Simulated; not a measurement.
## Magnetic state of VGe3 from several starts

Does VGe3 prefer parallel or opposed moments?

Method: LDA; plane-wave spin-polarised DFT, collinear, default PAW files, self-consistent single point.

The database entry behind the starting cell is an old determination (1944), so it need not match the best structure at ambient conditions.

In doubt: warnings of the run leave room for a lower electronic state (step 3), so energies may not be the lowest and differences between runs may mislead.

**1. The structure**

The structure is cubic, space group Pm-3n (No. 223). Conventional cell: a = 4.768 Å, b = 4.768 Å, c = 4.768 Å, α = 90.00°, β = 90.00°, γ = 90.00°. Nearest to V lie 12 Ge at 2.67 Å. Ge has 2 Ge at 2.38 Å and 4 V at 2.67 Å nearest. Farther neighbours are not listed.

**2. Order 1, typed as ferro ++**

The first start has every moment pointing the same way.

input.yaml reads:

```yaml
crystal:
  lattice:
    - [4.768, 0.0, 0.0]
    - [0.0, 4.768, 0.0]
    - [0.0, 0.0, 4.768]
  atoms:
    - { symbol: V, position: [0.0, 0.0, 0.0], spin: 1.5 }
    - { symbol: V, position: [0.5, 0.5, 0.5], spin: 1.5 }
    - { symbol: Ge, position: [0.25, 0.0, 0.5] }
    - { symbol: Ge, position: [0.5, 0.75, 0.0] }
    - { symbol: Ge, position: [0.75, 0.0, 0.5] }
    - { symbol: Ge, position: [0.5, 0.25, 0.0] }
    - { symbol: Ge, position: [0.0, 0.5, 0.75] }
    - { symbol: Ge, position: [0.0, 0.5, 0.25] }
magnetization:
  spin_polarized: true
kpoints:
  mp_grid: { grid: [8, 8, 8] }
hamiltonian:
  xc: lda
scf:
  occupations: { method: fermi_dirac, width: 0.05 }
  lower_state_search: "off"
checkpoint:
  write: ground.run
  compress: false
  write_wavefunctions: false
  write_every: 100000
```

Started as:

```bash
dft run input.yaml --threads 4 --pin off --max-ram 8192MiB --backend cpu --events-out ev --progress --plain --runs-dir out
```

Numbers of over 12 decimals in the logs are rounded to 6 here.

Output:

```text
Engine: dft, aarch64-unknown-linux-gnu
Pseudopotentials: kind: paw
Pseudopotential: V, paw, valence charge 13, recommended cutoff 420 eV (normal), V.paw
Pseudopotential: Ge, paw, valence charge 14, recommended cutoff 420 eV (normal), Ge.paw
Functional definition: SPW92
  exchange = slater_x
  correlation = pw_c
Crystal: 8 atoms, lattice volume = 108.395 Å³
Basis set: ecut = 420 eV, 2103 PW (Γ)
Bands: 68, of which v1, the nominal top of the filled ones, is band 55 counted from 1 (54 counted from 0)
Symmetry: 48 space group operations
Space group: Pm-3n (ITA 223), of the structure as read, at distance tolerance 4.8e-5 Å
Magnetic group: BNS 223.104 (UNI 1606), of the structure as read, at distance tolerance 4.8e-5 Å
k-points: 35 of 512
Non-local potential: V, projectors of the file, l = 0: 3, l = 1: 2, l = 2: 3, l = 3: 1
Non-local potential: Ge, projectors of the file, l = 0: 2, l = 1: 2, l = 2: 3, l = 3: 1
PAW form: soft (Blöchl's): semilocal exchange-correlation on the pseudo side does not see the compensation charge
PAW frozen core: V, regenerated for the run's functional, and the local potential with it (the file was generated under x = pbe(κ = 0.804, μ = 0.219515), c = pbe(β = 0.066725))
PAW frozen core: Ge, regenerated for the run's functional, and the local potential with it (the file was generated under x = pbe(κ = 0.804, μ = 0.219515), c = pbe(β = 0.066725))
PAW one-centre angular grid: V, 590 points (default); XC on 64 Gauss nodes
PAW one-centre angular grid: Ge, 590 points (default); XC on 64 Gauss nodes
Initial density: superposition of atomic densities (chi_scale 0.1, normalization cell)
Starting moments: Σ|m| = 3 μB on 2 of 8 sites
Initial wavefunctions: pseudopotential atomic-orbital guess
Functional: x = slater, c = lda
SCF iter   1: F=—  HF=-31013.751529 eV  |F-HF|=—  |Δ(HF+E_count)|=         —  Δρ=3.83e-2 (↑2.34e-2 ↓3.83e-2)  dr2=5.28e0  dr2_m=3.61e-1  M=2.387 μB ∫|m|=2.625 μB  β_m=0.30  ethr=3.10e-3  ⟨swp⟩=5.6  Hψ=15340  notcnv=0  defer=10
preconditioner: auto → Kerker (q_TF=auto, 2.735 Å⁻¹)  [metal: Δε(μ)=0.007 eV  Ē_g=19.756 eV  σ=0.050 eV  W_gap=0.03  n_scr=32 (ndim 8)  ℏωp=34.6 eV  f_vac=0.000  D(μ)=5.50/eV (n_scr^D=56)]
spin=Collinear: Kerker preconditioning applied to the charge; magnetization (m = ρ↑ − ρ↓) channel mixes plain (no charge-response kernel on spin).
SCF iter   2: F=—  HF=-31013.300885 eV  |F-HF|=—  |Δ(HF+E_count)|=   4.51e-1  Δρ=2.53e-2 (↑2.53e-2 ↓1.59e-2)  dr2=8.46e-1  dr2_m=2.57e-1  M=2.465 μB ∫|m|=2.610 μB  β_m=0.30  ethr=3.10e-3  ⟨swp⟩=2.0  Hψ=6102  notcnv=0  defer=263
SCF iter   3: F=—  HF=-31013.182567 eV  |F-HF|=—  |Δ(HF+E_count)|=   1.18e-1  Δρ=1.68e-2 (↑1.68e-2 ↓1.31e-2)  dr2=5.01e-1  dr2_m=1.36e-1  M=2.448 μB ∫|m|=2.598 μB  β_m=0.30  ethr=7.69e-4  ⟨swp⟩=2.0  Hψ=5097  notcnv=0  defer=267
SCF iter   4: F=—  HF=-31013.052774 eV  |F-HF|=—  |Δ(HF+E_count)|=   1.30e-1  Δρ=8.58e-3 (↑8.58e-3 ↓8.49e-3)  dr2=7.02e-3  dr2_m=7.00e-2  M=2.451 μB ∫|m|=2.592 μB  β_m=0.30  ethr=4.56e-4  ⟨swp⟩=2.0  Hψ=8983  notcnv=0  defer=267
SCF iter   5: F=—  HF=-31013.060054 eV  |F-HF|=—  |Δ(HF+E_count)|=   7.28e-3  Δρ=7.05e-3 (↑7.05e-3 ↓6.25e-3)  dr2=6.08e-3  dr2_m=4.25e-2  M=2.436 μB ∫|m|=2.573 μB  β_m=0.30  ethr=6.38e-6  ⟨swp⟩=2.0  Hψ=8081  notcnv=0  defer=267
SCF iter   6: F=—  HF=-31013.064909 eV  |F-HF|=—  |Δ(HF+E_count)|=   4.86e-3  Δρ=5.07e-3 (↑5.03e-3 ↓5.07e-3)  dr2=3.35e-4  dr2_m=2.52e-2  M=2.422 μB ∫|m|=2.557 μB  β_m=0.30  ethr=5.53e-6  ⟨swp⟩=2.0  Hψ=7707  notcnv=0  defer=267
SCF iter   7: F=—  HF=-31013.068181 eV  |F-HF|=—  |Δ(HF+E_count)|=   3.27e-3  Δρ=3.96e-3 (↑3.90e-3 ↓3.96e-3)  dr2=4.89e-5  dr2_m=1.53e-2  M=2.410 μB ∫|m|=2.542 μB  β_m=0.30  ethr=3.05e-7  ⟨swp⟩=2.0  Hψ=8425  notcnv=0  defer=267
SCF iter   8: F=—  HF=-31013.070396 eV  |F-HF|=—  |Δ(HF+E_count)|=   2.22e-3  Δρ=3.14e-3 (↑3.04e-3 ↓3.14e-3)  dr2=5.61e-5  dr2_m=9.45e-3  M=2.400 μB ∫|m|=2.530 μB  β_m=0.30  ethr=4.44e-8  ⟨swp⟩=2.0  Hψ=8698  notcnv=0  defer=267
Mixer restart at iter 8: flushing history
spin-set hold released at iteration 8 (site moments contracting): the magnetisation degrees of freedom join the quasi-Newton model from the next iteration; the mixer history was flushed
SCF iter   9: F=—  HF=-31013.071687 eV  |F-HF|=—  |Δ(HF+E_count)|=   1.29e-3  Δρ=2.47e-3 (↑2.42e-3 ↓2.47e-3)  dr2=2.95e-5  dr2_m=5.93e-3  M=2.391 μB ∫|m|=2.518 μB  β_m=0.58  ethr=4.44e-8  ⟨swp⟩=2.0  Hψ=8434  notcnv=0  defer=267
SCF iter  10: F=—  HF=-31013.073689 eV  |F-HF|=—  |Δ(HF+E_count)|=   2.00e-3  Δρ=4.93e-4 (↑4.17e-4 ↓4.93e-4)  dr2=1.48e-5  dr2_m=2.05e-4  M=2.352 μB ∫|m|=2.468 μB  β_m=0.82  ethr=2.68e-8  ⟨swp⟩=2.9  Hψ=8759  notcnv=0  defer=267
SCF iter  11: F=—  HF=-31013.073825 eV  |F-HF|=—  |Δ(HF+E_count)|=   1.36e-4  Δρ=3.37e-4 (↑3.37e-4 ↓9.13e-5)  dr2=1.66e-4  dr2_m=3.00e-5  M=2.335 μB ∫|m|=2.446 μB  β_m=0.82  ethr=1.34e-8  ⟨swp⟩=2.4  Hψ=8405  notcnv=0  defer=267
SCF iter  12: F=—  HF=-31013.073826 eV  |F-HF|=—  |Δ(HF+E_count)|=   8.56e-7  Δρ=1.87e-4 (↑7.51e-5 ↓1.87e-4)  dr2=6.97e-5  dr2_m=8.16e-6  M=2.330 μB ∫|m|=2.441 μB  β_m=0.77  ethr=1.34e-8  ⟨swp⟩=2.0  Hψ=8449  notcnv=0  defer=267
SCF iter  13: F=—  HF=-31013.073832 eV  |F-HF|=—  |Δ(HF+E_count)|=   6.15e-6  Δρ=7.37e-5 (↑3.09e-5 ↓7.37e-5)  dr2=6.95e-6  dr2_m=1.96e-6  M=2.325 μB ∫|m|=2.434 μB  β_m=0.66  ethr=1.34e-8  ⟨swp⟩=2.0  Hψ=8242  notcnv=0  defer=267
SCF iter  14: F=—  HF=-31013.073832 eV  |F-HF|=—  |Δ(HF+E_count)|=   3.41e-7  Δρ=2.11e-5 (↑9.37e-6 ↓2.11e-5)  dr2=8.07e-7  dr2_m=1.37e-7  M=2.322 μB ∫|m|=2.431 μB  β_m=0.83  ethr=6.31e-9  ⟨swp⟩=2.0  Hψ=7647  notcnv=0  defer=267
SCF iter  15: F=-31013.073832 eV  HF=-31013.073832 eV  |F-HF|=3.23e-8  |Δ(HF+E_count)|=   1.28e-7  Δρ=2.77e-6 (↑2.52e-6 ↓2.77e-6)  dr2=3.39e-8  dr2_m=1.20e-9  M=2.321 μB ∫|m|=2.429 μB  ethr=9.09e-11  ⟨swp⟩=1.2  Hψ=10163  notcnv=0
SCF 1 converged in 15 iterations: F = -31013.073832 eV  dr2 = 3.39e-8
  greatest PAW one-centre occupation: 1.000 electrons in one spin orbital (limit 2), on the V atom at site 1 (counted from 0), in its partial waves of l = 0
SCF converged after 15 iterations
Magnetization: 2.3206 μB (56.1603 up, 53.8397 down)
Absolute magnetization: 2.4267 μB (∫|ρ↑−ρ↓|, with the PAW one-centre terms)
Spin contamination: 0.0456 ħ² per cell (⟨S²⟩ above its minimum at these occupations)
Per-site moments (μB) at R_I (Å): [(0.940433, 1.099475), (0.940433, 1.099475), (0.00444765, 0.983400), (0.00444765, 0.983400), (0.00444765, 0.983400), (0.00444765, 0.983400), (0.00444765, 0.983400), (0.00444765, 0.983400)]
Free energy (F): -31013.073832 eV
Harris-Foulkes:  -31013.073832 eV  (|F-HF|=3.23e-8)
Internal energy: -31013.023291 eV  (E = F + TS)
E sigma→0 (E₀):  -31013.048561 eV
Entropy (-TS):   -0.050541 eV (-6.318 meV/atom)
Fermi energy:    16.474661 eV
--- Per-component energies (eV) ---
  E_band       = -559.995897
  E_kinetic    = 1373.851777
  E_local      = -13021.853598  (includes V_loc(G=0)·N_el)
  E_nonlocal   = 2453.121086
  E_hartree    = 5836.560865
  E_xc         = -725.824134
  E_vxc        = -741.048235  (∫ρ·V_xc dr)
  E_paw        = -13771.050583  (= ΣΔE_a)
  E_vpaw       = -2297.187852  (= ΣTr[D̂ρ^β])
  E_aug_tail   = 0.002465  (compensation charges beyond the density's cutoff)
  E_ewald      = -13169.973426
  E_core_change = 12.142257  (= ΣΔE_core)
  E_smearing   = -0.050541  (= −TS)
  E_closure    = -0.000000  (closes the sum)
  Σ components = -31013.073832   (vs F -31013.073832, Δ=0.00e0)
```

The job ended after 9.2 s (4 threads of Arm Neoverse V2, shared host; peak memory 0.7 GiB; 36 s of CPU time).

In the SCF lines HF is the Harris–Foulkes energy and dr2 the Hartree energy of the density residual, in eV; the loop may stop once dr2 is under the threshold and the program's other checks hold. Hψ counts applications of the Hamiltonian.

Site moment by atom:

```tsv
atom	site moment (μB)
V1	0.940
V2	0.940
Ge3	0.004
Ge4	0.004
Ge5	0.004
Ge6	0.004
Ge7	0.004
Ge8	0.004
```

The run ends ferromagnetic, with moments up to 0.940 μB.

**3. Run 2 (antiferro +−)**

Opposed moments come next; the k mesh has the same density, so that energies compare.

Changes to input.yaml since step 2:

```diff
@@ -7,3 +7,3 @@
     - { symbol: V, position: [0.0, 0.0, 0.0], spin: 1.5 }
-    - { symbol: V, position: [0.5, 0.5, 0.5], spin: 1.5 }
+    - { symbol: V, position: [0.5, 0.5, 0.5], spin: -1.5 }
     - { symbol: Ge, position: [0.25, 0.0, 0.5] }
```

Output:

```text
[...]
Crystal: 8 atoms, lattice volume = 108.395 Å³
Basis set: ecut = 420 eV, 2103 PW (Γ)
Bands: 68, of which v1, the nominal top of the filled ones, is band 55 counted from 1 (54 counted from 0)
Symmetry: 24 space group operations
[...]
k-points: 45 of 512
[...]
Starting moments: Σ|m| = 3 μB on 2 of 8 sites
Starting magnetic order: altermagnet, i-wave, bulk spin-momentum locking; spin-degenerate planes through Γ normal to [0 1 -1], [0 1 1], [1 -1 0], [1 0 -1], [1 0 1], [1 1 0] of the run's lattice
[...]
SCF iter   1: F=—  HF=-31013.520715 eV  |F-HF|=—  |Δ(HF+E_count)|=         —  Δρ=3.71e-2 (↑3.71e-2 ↓3.71e-2)  dr2=6.10e0  dr2_m=6.27e-1  M=-0.000 μB ∫|m|=2.034 μB  β_m=0.30  ethr=3.10e-3  ⟨swp⟩=5.2  Hψ=19407  notcnv=0  defer=71
[...]
SCF iter  22: F=-31013.011793 eV  HF=-31013.011793 eV  |F-HF|=2.61e-9  |Δ(HF+E_count)|=   7.32e-9  Δρ=9.37e-7 (↑4.29e-7 ↓9.37e-7)  dr2=2.80e-9  dr2_m=7.74e-11  M=-0.000 μB ∫|m|=0.000 μB  ethr=1.98e-12  ⟨swp⟩=1.0  Hψ=17283  notcnv=0
WARN: the starting moments were not kept: the SCF closed with an absolute magnetisation of 6.3e-5 μB, where they sum to 3 μB in size (2 sites). That is at most 0.1 of that sum. Measured as dr2_m measures the in/out step, that magnetisation stands 1.0e-9 eV from none, at or under the dr2_threshold of 1.0e-7 eV: it is no larger than a step whose dr2_m would equal this threshold. The system may hold no moment; this SCF  [...]
The SCF converged. Along the directions that its mixing steps explored, a Ritz value of the dielectric operator 1 − χ₀K read negative at each of the last 4 readings (its real part and the size of its imaginary part sum to between -0.36 and -0.15).
SCF 1 converged in 22 iterations: F = -31013.011793 eV  dr2 = 2.80e-9
[...]
No search for a lower state was made along the close's negative reading: the deck asks for none (scf.lower_state_search: off) (following: asked_to_warn; scf.lower_state_search in the input reference).
SCF converged after 22 iterations
Magnetization: -0.0001 μB (55.0000 up, 55.0000 down)
Absolute magnetization: 0.0001 μB (∫|ρ↑−ρ↓|, with the PAW one-centre terms)
[...]
Per-site moments (μB) at R_I (Å): [(-2.767601357606399e-5, 1.099475), (-2.200904206074701e-5, 1.099475), (-1.3844536702725572e-7, 0.983400), (-1.3844536719827218e-7, 0.983400), (-1.3844536715811149e-7, 0.983400), (-1.3844536712780057e-7, 0.983400), (-1.3844536686354823e-7, 0.983400), (-1.3844536677683133e-7, 0.983400)]
Free energy (F): -31013.011793 eV
[...]
Internal energy: -31012.930657 eV  (E = F + TS)
E sigma→0 (E₀):  -31012.971225 eV
Entropy (-TS):   -0.081136 eV (-10.142 meV/atom)
Fermi energy:    16.428413 eV
[...]
```

Wall time 21 s (4 threads); peak memory 0.77 GiB.

The site moment vanishes on all atoms.

The run ends non-magnetic by the rule used here (no moment over 0.15 μB; the largest is 0.000), 7.75 meV an atom above the first run in free energy.

**4. Run 3 (antiferro q=(0,0,1/2) +−+−)**

Wavevectors q are in fractions of the reciprocal vectors of the first cell as typed.

The cell is doubled to 16 atoms to hold this order.

input.yaml reads:

```yaml
crystal:
  lattice:
    - [4.768, 0.0, 0.0]
    - [0.0, 4.768, 0.0]
    - [0.0, 0.0, 9.536]
  atoms:
    - { symbol: V, position: [0.0, 0.0, 0.0], spin: 1.5 }
    - { symbol: V, position: [0.0, 0.0, 0.5], spin: -1.5 }
    - { symbol: V, position: [0.5, 0.5, 0.25], spin: 1.5 }
    - { symbol: V, position: [0.5, 0.5, 0.75], spin: -1.5 }
    - { symbol: Ge, position: [0.25, 0.0, 0.25] }
    - { symbol: Ge, position: [0.25, 0.0, 0.75] }
    - { symbol: Ge, position: [0.5, 0.75, 0.0] }
    - { symbol: Ge, position: [0.5, 0.75, 0.5] }
    - { symbol: Ge, position: [0.75, 0.0, 0.25] }
    - { symbol: Ge, position: [0.75, 0.0, 0.75] }
    - { symbol: Ge, position: [0.5, 0.25, 0.0] }
    - { symbol: Ge, position: [0.5, 0.25, 0.5] }
    - { symbol: Ge, position: [0.0, 0.5, 0.375] }
    - { symbol: Ge, position: [0.0, 0.5, 0.875] }
    - { symbol: Ge, position: [0.0, 0.5, 0.125] }
    - { symbol: Ge, position: [0.0, 0.5, 0.625] }
magnetization:
  spin_polarized: true
kpoints:
  mp_grid: { grid: [8, 8, 4] }
hamiltonian:
  xc: lda
scf:
  occupations: { method: fermi_dirac, width: 0.05 }
  lower_state_search: "off"
checkpoint:
  write: ground.run
  compress: false
  write_wavefunctions: false
  write_every: 100000
```

Output:

```text
[...]
Crystal: 16 atoms, lattice volume = 216.790 Å³
Basis set: ecut = 420 eV, 4207 PW (Γ)
Bands: 136, of which v1, the nominal top of the filled ones, is band 110 counted from 1 (109 counted from 0)
Symmetry: 8 space group operations
[...]
k-points: 45 of 256 (time reversal used)
[...]
Starting moments: Σ|m| = 6 μB on 4 of 16 sites
[...]
Free energy (F): -62026.023818 eV
[...]
Internal energy: -62025.865249 eV  (E = F + TS)
E sigma→0 (E₀):  -62025.944534 eV
Entropy (-TS):   -0.158569 eV (-9.911 meV/atom)
Fermi energy:    16.430137 eV
[...]
[key lines of the parts left out:]
SCF converged after 25 iterations
Magnetization: 0.0000 μB (110.0000 up, 110.0000 down)
```

The job ended after 92 s (4 threads; peak memory 1.9 GiB).

Site moment by atom:

```tsv
atom	site moment (μB)
V1	0.205
V2	-0.205
V3	0.205
V4	-0.205
Ge5	-0.001
Ge6	0.001
Ge7	-0.001
Ge8	0.001
Ge9	-0.001
Ge10	0.001
Ge11	-0.001
Ge12	0.001
Ge13	0.000
Ge14	0.000
Ge15	0.003
Ge16	-0.003
```

The run ends antiferromagnetic, with moments up to 0.205 μB, 7.74 meV an atom above the first run in free energy.

**5. Order 4, typed as antiferro q=(1/2,1/2,1/2) +−+−**

The density is converged from the given moments; the state reached depends on that start.

This order needs a doubled cell of 16 atoms.

This run holds the same structure in another cell (a 4.768 → 9.536 Å, b 4.768 → 6.743 Å, c 9.536 → 6.743 Å, α 90.0 → 60.0°, β 90.0 → 45.0°, γ 90.0 → 45.0°).

input.yaml reads:

```yaml
crystal:
  lattice:
    - [9.536, 0.0, 0.0]
    - [4.768, 4.768, 0.0]
    - [4.768, 0.0, 4.768]
  atoms:
    - { symbol: V, position: [0.0, 0.0, 0.0], spin: 1.5 }
    - { symbol: V, position: [0.5, 0.0, 0.0], spin: -1.5 }
    - { symbol: V, position: [0.75, 0.5, 0.5], spin: 1.5 }
    - { symbol: V, position: [0.25, 0.5, 0.5], spin: -1.5 }
    - { symbol: Ge, position: [0.875, 0.0, 0.5] }
    - { symbol: Ge, position: [0.375, 0.0, 0.5] }
    - { symbol: Ge, position: [0.875, 0.75, 0.0] }
    - { symbol: Ge, position: [0.375, 0.75, 0.0] }
    - { symbol: Ge, position: [0.125, 0.0, 0.5] }
    - { symbol: Ge, position: [0.625, 0.0, 0.5] }
    - { symbol: Ge, position: [0.125, 0.25, 0.0] }
    - { symbol: Ge, position: [0.625, 0.25, 0.0] }
    - { symbol: Ge, position: [0.375, 0.5, 0.75] }
    - { symbol: Ge, position: [0.875, 0.5, 0.75] }
    - { symbol: Ge, position: [0.625, 0.5, 0.25] }
    - { symbol: Ge, position: [0.125, 0.5, 0.25] }
magnetization:
  spin_polarized: true
kpoints:
  mp_grid: { grid: [4, 8, 8] }
hamiltonian:
  xc: lda
scf:
  occupations: { method: fermi_dirac, width: 0.05 }
  lower_state_search: "off"
checkpoint:
  write: ground.run
  compress: false
  write_wavefunctions: false
  write_every: 100000
```

Output:

```text
[...]
Crystal: 16 atoms, lattice volume = 216.790 Å³
Basis set: ecut = 420 eV, 4279 PW (Γ)
Bands: 136, of which v1, the nominal top of the filled ones, is band 110 counted from 1 (109 counted from 0)
Symmetry: 24 space group operations
[...]
k-points: 19 of 256 (time reversal used)
[...]
Starting moments: Σ|m| = 6 μB on 4 of 16 sites
[...]
Free energy (F): -62026.023579 eV
[...]
Internal energy: -62025.861308 eV  (E = F + TS)
E sigma→0 (E₀):  -62025.942444 eV
Entropy (-TS):   -0.162271 eV (-10.142 meV/atom)
Fermi energy:    16.428424 eV
[...]
[key lines of the parts left out:]
SCF converged after 24 iterations
Magnetization: 0.0000 μB (110.0000 up, 110.0000 down)
```

Elapsed: 37 s, on 4 threads; peak memory 1.3 GiB; 2.4 min of CPU time.

The run ends non-magnetic by the rule used here (no moment over 0.15 μB; the largest is 0.000), 7.76 meV an atom above the first run in free energy.

**6. Energies of the orders**

Lowest of the starts tried; no proof of the ground state; «order kept» is no where a typed moment turned over or fell under 0.15 μB. Ranking, by row:

```tsv
typed order	final state	order kept	energy over the lowest (meV an atom)	energy (meV a magnetic atom)	largest moment (μB)	net moment (μB a cell)	atoms
ferro ++	ferromagnetic	yes	0	0	0.94	2.321	8
antiferro q=(0,0,1/2) +-+-	antiferromagnetic	yes	7.74	30.96	0.205	0	16
antiferro +-	non-magnetic	no	7.755	31.02	0	0	8
antiferro q=(1/2,1/2,1/2) +-+-	non-magnetic	no	7.755	31.02	0	0	16
```

**7. Summary of results**

```json
{
  "lowest state found": "ferromagnetic (typed ferro ++)",
  "largest site moment in that state": "0.940 μB",
  "net moment a cell in that state": "2.32 μB",
  "next state": "antiferromagnetic, 31.0 meV a magnetic atom higher"
}
```

Of the runs that finished, the ferromagnetic state from the start «ferro ++» lies lowest, with moments up to 0.940 μB, 31 meV a magnetic atom below the next, an antiferromagnetic state. 2 of 4 starts lost or turned typed moments, so their energies belong to the state reached, not the one typed. These are free energies at a smearing of 0.05 eV.

To bear in mind: Only free energies at a smearing of 0.05 eV are compared; with states at the Fermi level the differences shift at zero width. Only the starts of this study were tried; further patterns, canted and longer-period orders are not in the ranking. The cell is a database entry; whether it is the phase that this substance takes at low temperature was not checked, so the results belong to this structure alone. The program's own search for lower states was off in the run that this rests on.

[Logs and program files are shortened in this print: banners, set-up blocks, solver, clock and traceback lines can be left out without a mark of their own.]

[Logs are printed without paths, hosts, clocks, repeated set-up lines and the standing remarks that a program may print on its own settings, such as how far it seeks lower states.]

[Hosts, paths, dates, database ids (printed as entryN), source tags and the programs' standing remarks are cut or masked in the printed files.]

[Where a cell is said to come from a database of computed structures, the database is the Materials Project.]
